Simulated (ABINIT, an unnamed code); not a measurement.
# A GW run on TlS (I4/mcm) in ABINIT, with inputs changed

Aim: change inputs of a GW run on TlS (I4/mcm) and see what moves.

Method: LDA and many-body steps on it, plane waves, in ABINIT 10.8.3.

Report form: the programs' logs are mostly left out.

The database entry behind the starting cell is an old determination (1949), so it need not match the best structure at ambient conditions.

### 1. The starting structure

Symmetry: I4/mcm, No. 140, tetragonal system. Conventional cell: a = 7.786 Å, b = 7.786 Å, c = 6.800 Å, α = 90.00°, β = 90.00°, γ = 90.00°. Tl has 4 S at 2.60 Å nearest. Nearest to Tl lie 8 S at 3.33 Å and 2 Tl at 3.40 Å. S has 2 Tl at 2.60 Å nearest. Farther neighbours and most contacts between anions are not listed.

The cell and positions come from the Crystallography Open Database and are kept as given unless a step says otherwise. Spin-orbit coupling is left out unless a step names it.

### 2. Screening, 2×2×2 mesh, 304 bands, screening to 141.5 eV

This step: ABINIT 10.8.3; RPA screening on LDA, plane waves, norm-conserving pseudopotentials.

The RPA dielectric matrix is built and inverted for each q.

run.abi reads:

```
acell 3*1.0 Angstrom
rprim 
  -3.893000000000 3.893000000000 3.400000000000
  3.893000000000 -3.893000000000 3.400000000000
  3.893000000000 3.893000000000 -3.400000000000
ntypat 2
znucl 81 16
natom 8
typat 1 1 1 1 2 2 2 2
xred 
  0.750000000000 0.250000000000 0.500000000000
  0.250000000000 0.750000000000 0.500000000000
  0.250000000000 0.250000000000 -0.000000000000
  0.750000000000 0.750000000000 -0.000000000000
  0.679000000000 0.179000000000 0.858000000000
  0.179000000000 0.321000000000 0.500000000000
  0.321000000000 0.821000000000 0.142000000000
  0.821000000000 0.679000000000 0.500000000000
pp_dirpath "pseudos"
pseudos "Tl.upf, S.upf"
ecut 34
ngkpt 2 2 2
nshiftk 1
shiftk 0 0 0
kptopt 1
chksymbreak 0
istwfk *1
occopt 1
irdwfk 1
optdriver 3
nband 304
ecuteps 5.2
inclvkb 2
awtr 1
symchi 1
indata_prefix "in"
outdata_prefix "out"
tmpdata_prefix "tmp"
```

Started as:

```bash
OMP_NUM_THREADS=1 mpirun -n 8 abinit run.abi > log
```

It took 2.9 min on 8 MPI ranks of Arm Neoverse V2, shared host; peak memory 4.9 GiB; 23 min of CPU time.

Numbers from this step:

```
ε∞ with local fields, on this mesh, along the program's q direction : 9.543
the same without local fields                                       : 11.41
plasma frequency                                                    : 26.88 eV
plane waves in the screening matrix                                 : 791
```

Local fields lower ε∞ by 16 %. On a Γ-centred mesh this coarse the value itself is usually too large, while a short band sum pulls it down.

### 3. Base

The self-energy is evaluated for the states that the input lists, and the levels follow from it, in one-shot runs by the linearised quasiparticle equation.

This step: G0W0 on LDA, plane waves, norm-conserving pseudopotentials.

Edit run.abi of step 2 so:

```diff
@@ -29,8 +29,17 @@
 irdwfk 1
-optdriver 3
+optdriver 4
 nband 304
+gwcalctyp 0
+ecutsigx 34
+symsigma 1
+nkptgw 2
+kptgw 
+  0.5000000000 0.5000000000 0.5000000000
+  0.0000000000 0.0000000000 0.0000000000
+bdgw 
+  53 56
+  51 56
 ecuteps 5.2
-inclvkb 2
-awtr 1
-symchi 1
+irdscr 1
+ppmodel 1
 indata_prefix "in"
```

Run time: 41 s. Hardware: 8 MPI ranks; peak memory 3.8 GiB.

Numbers from this step:

- G0W0 gap on the points computed: 1.498 eV
- starting gap on the mesh: 0.6596 eV
- k of the valence top: 0.5, 0.5, 0.5
- k of the conduction bottom: 0, 0, 0
- Z at the valence top: 0.784
- Z at the conduction bottom: 0.79
- least direct G0W0 gap on the computed points: 1.517 eV

The gap on the mesh goes from 0.66 eV to 1.50 eV, a correction of +0.84 eV.

### 4. Scissors in G

Edit run.abi of step 3 so:

```diff
@@ -44,2 +44,3 @@
 ppmodel 1
+mbpt_sciss 1.0 eV
 indata_prefix "in"
```

It took 42 s on 8 MPI ranks; peak memory 3.8 GiB.

Numbers from this step:

- G0W0 gap on the points computed: 1.584 eV
- starting gap on the mesh: 0.6596 eV
- k of the valence top: 0.5, 0.5, 0.5
- k of the conduction bottom: 0, 0, 0
- Z at the valence top: 0.787
- Z at the conduction bottom: 0.794
- least direct G0W0 gap on the computed points: 1.599 eV

### 5. Another k mesh than the file's

Edit run.abi of step 4 so:

```diff
@@ -21,3 +21,3 @@
 ecut 34
-ngkpt 2 2 2
+ngkpt 3 3 3
 nshiftk 1
@@ -44,3 +44,2 @@
 ppmodel 1
-mbpt_sciss 1.0 eV
 indata_prefix "in"
```

Elapsed: 1.9 s, on 8 MPI ranks; peak memory 0.06 GiB.

The run stopped with an error after 1.9 s.

The program's words: Cannot continue, basic dimensions/parameters reported in the header do not agree with input file. Check consistency between the content of the WFK external file and the input file.

The fault put into this input: another k mesh than the file's.

### 6. The runs together

Times are wall times on 8 MPI ranks of Arm Neoverse V2, shared host, good to a factor of about two. A run's time includes the screening step that it read.

```csv
run,mesh,bands,screening cutoff (eV),DFT gap (eV),gap on the mesh (eV),direct (eV),ε∞ used,time
base,2×2×2,304,141.5,0.660,1.498,1.517,9.54,3.6 min
scissors in G,2×2×2,304,141.5,0.660,1.584,1.599,9.54,3.6 min
```

### 7. Summary of results

- base: 1.498 eV
- scissors in G: 1.584 eV
- known limits: not at the basis limit; no spin-orbit coupling; coarse k mesh

Scissors in G: +0.086 eV against base (keys changed: mbpt_sciss). Bands and cutoff are finite, so the gap is not at the basis limit. The miss can reach some tenths of an eV and take either sign; the mesh is an error of its own. In the G0W0 runs levels were corrected at 2 k points alone, so a gap called «on the mesh» is the least over those, and an edge elsewhere would be missed. A denser mesh or path gives a starting gap of 0.11 eV: the GW mesh misses a band edge, so its gaps are not the fundamental one. The 2×2×2 mesh is coarse for this cell, which bears on the long-range parts of exchange and screening. Where an edge is built on 6p states of lead, bismuth or thallium, scalar-relativistic gaps usually stand too wide, by a few tenths to over one eV. The many-body steps are scalar-relativistic: spin-orbit coupling is not in them.

[Paths, hosts, dates, memory and timing lines, banners, echoed tables and standing remarks are left out of the program output.]

[Logs are printed without paths, hosts, clocks, repeated set-up lines and the standing remarks that a program may print on its own settings, such as how far it seeks lower states.]

[Runs of the session that timed out or met a known fault of the program may be left out.]

[Hosts, paths, dates, database ids (printed as entryN), source tags and the programs' standing remarks are cut or masked in the printed files.]

[G0W0 gaps are taken among the corrected bands and points alone; a level outside them can change the order at an edge.]

[Where the unnamed code stands beside ABINIT at settings called matched, ABINIT's density can come from a denser mesh and the files from another edition; pairs whose starting gaps differed by over 0.03 eV were left out, so agreement reads better than it is.]
